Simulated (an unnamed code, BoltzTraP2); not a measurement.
**Strain and the band edges of ScF3**

Wanted: volume and shear deformation potentials of ScF3, with elastic constants from the same runs. The cell was relaxed beforehand at this level; its volume lies 2.9 % under that of the starting entry.

Program: the unnamed code. Level of theory: DFT LDA, scalar-relativistic, plane waves, PAW. Results are calculated unless marked as measured.

## (1) Starting point

It takes space group Pm-3m (No. 221, cubic). The conventional cell has a = 3.973 Å, b = 3.973 Å, c = 3.973 Å, α = 90.00°, β = 90.00°, γ = 90.00°. Sc has 6 F at 1.99 Å nearest. F has 2 Sc at 1.99 Å nearest. Farther neighbours and most contacts between anions are not listed.

Structure file:

```cif
data_structure
_symmetry_space_group_name_H-M 'Pm-3m'
_symmetry_Int_Tables_number 221
_cell_length_a 3.9730
_cell_length_b 3.9730
_cell_length_c 3.9730
_cell_angle_alpha 90.000
_cell_angle_beta 90.000
_cell_angle_gamma 90.000
_cell_volume 62.71
loop_
_atom_site_label
_atom_site_type_symbol
_atom_site_symmetry_multiplicity
_atom_site_Wyckoff_symbol
_atom_site_fract_x
_atom_site_fract_y
_atom_site_fract_z
_atom_site_occupancy
Sc1 Sc 1 a 0.00000 0.00000 0.00000 1
F1 F 3 d 0.50000 0.00000 0.00000 1
```

## (2) Tight relaxation

The runs that follow take small differences, which need a base closer to rest than an ordinary relaxation gives.

Input file input.yaml:

```yaml
crystal:
  lattice:
    - [3.9729771426, 0.0, 0.0]
    - [0.0, 3.9729771426, 0.0]
    - [0.0, 0.0, 3.9729771426]
  atoms:
    - { symbol: Sc, position: [0.0, 0.0, 0.0] }
    - { symbol: F, position: [0.5, 0.0, 0.0] }
    - { symbol: F, position: [0.0, 0.5, 0.0] }
    - { symbol: F, position: [0.0, 0.0, 0.5] }
kpoints:
  mp_grid: { grid: [6, 6, 6] }
hamiltonian:
  xc: lda
scf:
  occupations: { method: fixed }
output:
  forces: true
  stress: true
  eigenvalues: true
relax:
  adjacent_minimum: "off"
  f_tol: 0.001
  max_steps: 60
  cell: { stress_tol: 0.01 }
```

Started as:

```sh
$ dft run input.yaml --threads 2 --pin off --max-ram 5120MiB --backend cpu --events-out ev --progress --plain --runs-dir out
```

Numbers of over 12 decimals in the logs are rounded to 6 here.

The log of the run:

```text
Engine: dft, aarch64-unknown-linux-gnu
Pseudopotentials: kind: paw
Pseudopotential: Sc, paw, valence charge 11, recommended cutoff 420 eV (normal), Sc.paw
Pseudopotential: F, paw, valence charge 7, recommended cutoff 420 eV (normal), F.paw
Functional definition: SPW92
  exchange = slater_x
  correlation = pw_c
Crystal: 4 atoms, lattice volume = 62.712 Å³
Basis set: ecut = 420 eV, 1237 PW (Γ)
[...]
F+E_penalty+E_count = -4477.80373860 eV   max|allowed force component| = 3.642e-29 eV/Å   (the final SCF, on the basis selected at the relaxed cell)
  cell:  # Å, volume = 62.7077 Å³
    - [3.972894, 0, 0]
    - [0, 3.972894, 0.0]
    - [0, 0.0, 3.972894]
  atoms:
    - { symbol: Sc, position: [0, 0, 0] }
    - { symbol: F, position: [0.500000, 0, 0] }
    - { symbol: F, position: [0, 0.500000, 0] }
    - { symbol: F, position: [0, 0, 0.500000] }
[key lines of the parts left out:]
SCF converged after 4 iterations
Free energy (F): -4477.803739 eV
Fermi energy:    -0.378230 eV
P = ⅓ Tr σ = -0.0034 GPa (-0.034 kbar)
```

Run time: 2.7 s. Hardware: 2 threads of Arm Neoverse V1, shared host; peak memory 0.31 GiB; 5.1 s of CPU time.

Little changed from the start: no atom moved by 0.005 Å and no cell edge by 0.1 %.

This step gave:

```yaml
free_energy: -4477.8037 eV
pressure: -0.003412 GPa
energy_per_atom: -1119.4509 eV
volume_per_atom: 15.68 Å³
vbm_k: -0.5, -0.5, -0.5
cbm_k: 0, 0, 0
gap_on_the_ground_state_mesh: 6.363 eV
direct_gap_on_the_ground_state_mesh: 6.905 eV
```

## (3) Effective masses

The curvature is taken from levels at small steps around each extremum, in 13 directions and at two step lengths.

Input file input.yaml:

```yaml
crystal:
  lattice:
    - [3.9728937074, 0.0, 0.0]
    - [0.0, 3.9728937074, 0.0]
    - [0.0, 0.0, 3.9728937074]
  atoms:
    - { symbol: Sc, position: [0.0, 0.0, 0.0] }
    - { symbol: F, position: [0.5, 0.0, 0.0] }
    - { symbol: F, position: [0.0, 0.5, 0.0] }
    - { symbol: F, position: [0.0, 0.0, 0.5] }
kpoints:
  mp_grid: { grid: [6, 6, 6] }
hamiltonian:
  xc: lda
scf:
  occupations: { method: gaussian, width: 0.01 }
  n_extra_bands: 10
output:
  eigenvalues: true
  eigenstates:
    kpoints:
      - [0.0, 0.0, 0.0]
      - [0.005058445, 0.0, 0.0]
      - [0.0, 0.005058445, 0.0]
      - [0.0, 0.0, 0.005058445]
      - [0.003576861, 0.003576861, 0.0]
      - [0.003576861, -0.003576861, 0.0]
      - [0.003576861, 0.0, 0.003576861]
      - [0.003576861, 0.0, -0.003576861]
      [... 151 more points cut here ...]
checkpoint:
  read: start.run
  write: ck
  compress: false
  write_wavefunctions: false
  write_every: 100000
```

The log of the run:

```text
[...]
Crystal: 4 atoms, lattice volume = 62.708 Å³
Basis set: ecut = 420 eV, 1237 PW (Γ)
Bands: 26, of which v1, the nominal top of the filled ones, is band 16 counted from 1 (15 counted from 0)
Symmetry: 48 space group operations
[...]
k-points: 20 of 216
[...]
--- Band table (eV; the first three rows and the last of 20) ---
  k-point 0: bands = [... 12 lower, -0.9946, -0.9203, -0.9203, -0.9203, 5.9847, 5.9847, 5.9847, 7.3322, ... 6 higher]
  k-point 1: bands = [... 12 lower, -1.1141, -1.0290, -0.9398, -0.9398, 5.9958, 6.2290, 6.2290, 7.6905, ... 6 higher]
  k-point 2: bands = [... 12 lower, -1.4094, -1.0951, -0.9396, -0.9396, 6.0181, 6.7148, 6.7148, 7.9046, ... 6 higher]
  k-point 19: bands = [... 12 lower, -2.7830, -0.3782, -0.3782, -0.3782, 7.7328, 7.7328, 7.7328, 10.7990, ... 6 higher]
[key lines of the parts left out:]
SCF converged after 2 iterations
Free energy (F): -4477.803739 eV
Fermi energy:    2.803229 eV
```

Elapsed: 4.9 s, on 2 threads; peak memory 0.35 GiB.

This step gave:

```yaml
gap: 6.363 eV
least_direct_gap_at_the_extrema: 6.905 eV
```

Principal masses from central differences at 0.008 and 0.03 1/Å; none where several bands meet, where no mass tensor could be fitted or where the gap at the point is too small for a parabola. Band extrema:

| band | point | k1 | k2 | k3 | valleys in the zone | degeneracy | E - E_VBM (eV) | direct gap there (eV) | m1 (m_e) | m2 (m_e) | m3 (m_e) | DOS mass of one valley (m_e) | conductivity mass (m_e) | non-parabolicity (1/eV) |
| --- | --- | --- | --- | --- | --- | --- | --- | --- | --- | --- | --- | --- | --- | --- |
| conduction | Γ | 0 | 0 | 0 | 1 | 3 | 6.363 | 6.905 | - | - | - | - | - | - |
| valence | R | -0.5 | -0.5 | -0.5 | 1 | 3 | 0 | 8.111 | - | - | - | - | - | - |
| valence | Γ | 0 | 0 | 0 | 1 | 3 | -0.5421 | 6.905 | - | - | - | - | - | - |

The refined gap is 6.363 eV, within a few meV of the value on the ground-state mesh. The valence top is threefold here, which spin–orbit coupling would split.

## (4) Strained cell: uniform, +0.5 %

Uniform scaling of the cell gives the volume potentials and the stiffness against it.

The cell differs from the one that the last finished run ended in (a 3.973 → 3.993 Å, b 3.973 → 3.993 Å, c 3.973 → 3.993 Å).

Input file input.yaml:

```yaml
crystal:
  lattice:
    - [3.9927581759, 0.0, 0.0]
    - [0.0, 3.9927581759, 0.0]
    - [0.0, 0.0, 3.9927581759]
  atoms:
    - { symbol: Sc, position: [0.0, 0.0, 0.0] }
    - { symbol: F, position: [0.5, 0.0, 0.0] }
    - { symbol: F, position: [0.0, 0.5, 0.0] }
    - { symbol: F, position: [0.0, 0.0, 0.5] }
kpoints:
  mp_grid: { grid: [6, 6, 6] }
hamiltonian:
  xc: lda
scf:
  occupations: { method: gaussian, width: 0.01 }
  n_extra_bands: 9
output:
  forces: true
  stress: true
  eigenvalues: true
  eigenstates: { kpoints: [[0.0, 0.0, 0.0], [0.5, 0.5, 0.5]] }
  write_potential: true
  volumetric_format: npy
```

The log of the run:

```text
[...]
Crystal: 4 atoms, lattice volume = 63.653 Å³
Basis set: ecut = 420 eV, 1237 PW (Γ)
Bands: 25, of which v1, the nominal top of the filled ones, is band 16 counted from 1 (15 counted from 0)
Symmetry: 48 space group operations
[...]
k-points: 20 of 216
[...]
k-point 0: bands = [... 12 lower, -1.0980, -1.0371, -1.0371, -1.0371, 5.7910, 5.7910, 5.7910, 7.1790, ... 5 higher]
  k-point 1: bands = [... 12 lower, -1.2178, -1.1315, -1.0537, -1.0537, 5.8017, 6.0282, 6.0282, 7.5275, ... 5 higher]
  k-point 2: bands = [... 12 lower, -1.5078, -1.1953, -1.0522, -1.0522, 5.8231, 6.4996, 6.4996, 7.6440, ... 5 higher]
  k-point 19: bands = [... 12 lower, -2.8465, -0.4960, -0.4960, -0.4960, 7.4881, 7.4881, 7.4881, 10.4869, ... 5 higher]
[key lines of the parts left out:]
SCF converged after 6 iterations
Free energy (F): -4477.799427 eV
Fermi energy:    2.647502 eV
P = ⅓ Tr σ = -1.5459 GPa (-15.459 kbar)
```

Run time: 1.4 s. Hardware: 2 threads; peak memory 0.3 GiB.

From the run's Fermi level; bands 1 to 16 are filled. Levels at the listed points:

| k1 | k2 | k3 | band 14 (eV) | band 15 (eV) | band 16 (eV) | band 17 (eV) | band 18 (eV) | band 19 (eV) |
| --- | --- | --- | --- | --- | --- | --- | --- | --- |
| 0 | 0 | 0 | -3.685 | -3.685 | -3.685 | 3.143 | 3.143 | 3.143 |
| 0.5 | 0.5 | 0.5 | -3.143 | -3.143 | -3.143 | 4.841 | 4.841 | 4.841 |

The pressure is -1.55 GPa.

The run ends at a pressure of -1.55 GPa.

## (5) Strained cell: uniform, -0.5 %

The same strain reversed: the difference of the two runs gives the linear term.

The cell differs from the one that the last finished run ended in (a 3.993 → 3.953 Å, b 3.993 → 3.953 Å, c 3.993 → 3.953 Å).

input.yaml: that of step 4 with these lines changed.

```diff
@@ -2,5 +2,5 @@
   lattice:
-    - [3.9927581759, 0.0, 0.0]
-    - [0.0, 3.9927581759, 0.0]
-    - [0.0, 0.0, 3.9927581759]
+    - [3.9530292389, 0.0, 0.0]
+    - [0.0, 3.9530292389, 0.0]
+    - [0.0, 0.0, 3.9530292389]
   atoms:
```

The log of the run:

```text
[...]
Crystal: 4 atoms, lattice volume = 61.772 Å³
Basis set: ecut = 420 eV, 1213 PW (Γ)
Bands: 25, of which v1, the nominal top of the filled ones, is band 16 counted from 1 (15 counted from 0)
Symmetry: 48 space group operations
[...]
k-points: 20 of 216
[...]
k-point 0: bands = [... 12 lower, -0.8883, -0.7985, -0.7985, -0.7985, 6.1810, 6.1810, 6.1810, 7.4886, ... 5 higher]
  k-point 1: bands = [... 12 lower, -1.0076, -0.9231, -0.8212, -0.8212, 6.1925, 6.4327, 6.4327, 7.8552, ... 5 higher]
  k-point 2: bands = [... 12 lower, -1.3074, -0.9917, -0.8230, -0.8230, 6.2158, 6.9333, 6.9333, 8.1699, ... 5 higher]
  k-point 19: bands = [... 12 lower, -2.7177, -0.2572, -0.2572, -0.2572, 7.9818, 7.9818, 7.9818, 11.1170, ... 5 higher]
[key lines of the parts left out:]
SCF converged after 6 iterations
Free energy (F): -4477.798852 eV
Fermi energy:    2.961919 eV
P = ⅓ Tr σ = 1.6549 GPa (16.549 kbar)
```

Wall time 1.6 s (2 threads); peak memory 0.3 GiB; 3 s of CPU time.

From the run's Fermi level; bands 1 to 16 are filled. Levels at the listed points:

| k1 | k2 | k3 | band 14 (eV) | band 15 (eV) | band 16 (eV) | band 17 (eV) | band 18 (eV) | band 19 (eV) |
| --- | --- | --- | --- | --- | --- | --- | --- | --- |
| 0 | 0 | 0 | -3.76 | -3.76 | -3.76 | 3.219 | 3.219 | 3.219 |
| 0.5 | 0.5 | 0.5 | -3.219 | -3.219 | -3.219 | 5.02 | 5.02 | 5.02 |

The pressure is 1.65 GPa.

The run ends at a pressure of 1.65 GPa.

## (6) Strained cell: along z, +0.5 %

A stretch along z lowers the symmetry: it can split degenerate edges and shift valleys on the z axis against those on x and y.

The cell differs from the one that the last finished run ended in (a 3.953 → 3.973 Å, b 3.953 → 3.973 Å, c 3.953 → 3.993 Å).

input.yaml: that of step 5 with these lines changed.

```diff
@@ -2,5 +2,5 @@
   lattice:
-    - [3.9530292389, 0.0, 0.0]
-    - [0.0, 3.9530292389, 0.0]
-    - [0.0, 0.0, 3.9530292389]
+    - [3.9728937074, 0.0, 0.0]
+    - [0.0, 3.9728937074, 0.0]
+    - [0.0, 0.0, 3.9927581759]
   atoms:
```

The log of the run:

```text
[...]
Crystal: 4 atoms, lattice volume = 63.021 Å³
Basis set: ecut = 420 eV, 1237 PW (Γ)
Bands: 25, of which v1, the nominal top of the filled ones, is band 16 counted from 1 (15 counted from 0)
Symmetry: 16 space group operations
[...]
k-points: 40 of 216
[...]
k-point 0: bands = [... 12 lower, -1.0262, -0.9597, -0.9505, -0.9505, 5.9182, 5.9208, 5.9208, 7.2799, ... 5 higher]
  k-point 1: bands = [... 12 lower, -1.1183, -1.0848, -0.9942, -0.9942, 5.9287, 6.1581, 6.1581, 7.6428, ... 5 higher]
  k-point 2: bands = [... 12 lower, -1.4026, -1.1479, -0.9961, -0.9961, 5.9499, 6.6299, 6.6299, 7.8335, ... 5 higher]
  k-point 39: bands = [... 12 lower, -2.7873, -0.4343, -0.4090, -0.4090, 7.6449, 7.6449, 7.6633, 10.6609, ... 5 higher]
[key lines of the parts left out:]
SCF converged after 7 iterations
Free energy (F): -4477.802385 eV
Fermi energy:    2.754576 eV
P = ⅓ Tr σ = -0.5236 GPa (-5.236 kbar)
```

Run time: 3.1 s. Hardware: 2 threads; peak memory 0.33 GiB.

From the run's Fermi level; bands 1 to 16 are filled. Levels at the listed points:

| k1 | k2 | k3 | band 14 (eV) | band 15 (eV) | band 16 (eV) | band 17 (eV) | band 18 (eV) | band 19 (eV) |
| --- | --- | --- | --- | --- | --- | --- | --- | --- |
| 0 | 0 | 0 | -3.714 | -3.705 | -3.705 | 3.164 | 3.166 | 3.166 |
| 0.5 | 0.5 | 0.5 | -3.189 | -3.164 | -3.164 | 4.89 | 4.89 | 4.909 |

At this level the gap is 6.33 eV on the k-mesh of the self-consistent run, which can miss the band edges.

## (7) Strained cell: along z, -0.5 %

The same strain reversed: the difference of the two runs gives the linear term.

The cell differs from the one that the last finished run ended in (c 3.993 → 3.953 Å).

input.yaml: that of step 6 with these lines changed.

```diff
@@ -4,3 +4,3 @@
     - [0.0, 3.9728937074, 0.0]
-    - [0.0, 0.0, 3.9927581759]
+    - [0.0, 0.0, 3.9530292389]
   atoms:
```

The log of the run:

```text
[...]
Crystal: 4 atoms, lattice volume = 62.394 Å³
Basis set: ecut = 420 eV, 1229 PW (Γ)
Bands: 25, of which v1, the nominal top of the filled ones, is band 16 counted from 1 (15 counted from 0)
Symmetry: 16 space group operations
[...]
k-points: 40 of 216
[...]
k-point 0: bands = [... 12 lower, -0.9368, -0.8786, -0.8746, -0.8746, 6.0490, 6.0490, 6.0517, 7.3833, ... 5 higher]
  k-point 1: bands = [... 12 lower, -1.1082, -0.9727, -0.8835, -0.8835, 6.0634, 6.3006, 6.3006, 7.7389, ... 5 higher]
  k-point 2: bands = [... 12 lower, -1.4126, -1.0418, -0.8825, -0.8825, 6.0868, 6.8007, 6.8007, 7.9763, ... 5 higher]
  k-point 39: bands = [... 12 lower, -2.7257, -0.3460, -0.3460, -0.3215, 7.8030, 7.8219, 7.8219, 10.8704, ... 5 higher]
[key lines of the parts left out:]
SCF converged after 7 iterations
Free energy (F): -4477.802394 eV
Fermi energy:    2.863752 eV
P = ⅓ Tr σ = 0.5430 GPa (5.430 kbar)
```

Wall time 2.9 s (2 threads); peak memory 0.33 GiB; 5.6 s of CPU time.

From the run's Fermi level; bands 1 to 16 are filled. Levels at the listed points:

| k1 | k2 | k3 | band 14 (eV) | band 15 (eV) | band 16 (eV) | band 17 (eV) | band 18 (eV) | band 19 (eV) |
| --- | --- | --- | --- | --- | --- | --- | --- | --- |
| 0 | 0 | 0 | -3.742 | -3.738 | -3.738 | 3.185 | 3.185 | 3.188 |
| 0.5 | 0.5 | 0.5 | -3.21 | -3.21 | -3.185 | 4.939 | 4.958 | 4.958 |

The run ends at a pressure of 0.54 GPa.

(Part 1 of 2 ends here.)

[Launcher and loader lines and one remark on files are left out of these logs.]

[Logs are printed without paths, hosts, clocks, repeated set-up lines and the standing remarks that a program may print on its own settings, such as how far it seeks lower states.]

[Hosts, paths, dates, database ids (printed as entryN), source tags and the programs' standing remarks are cut or masked in the printed files.]
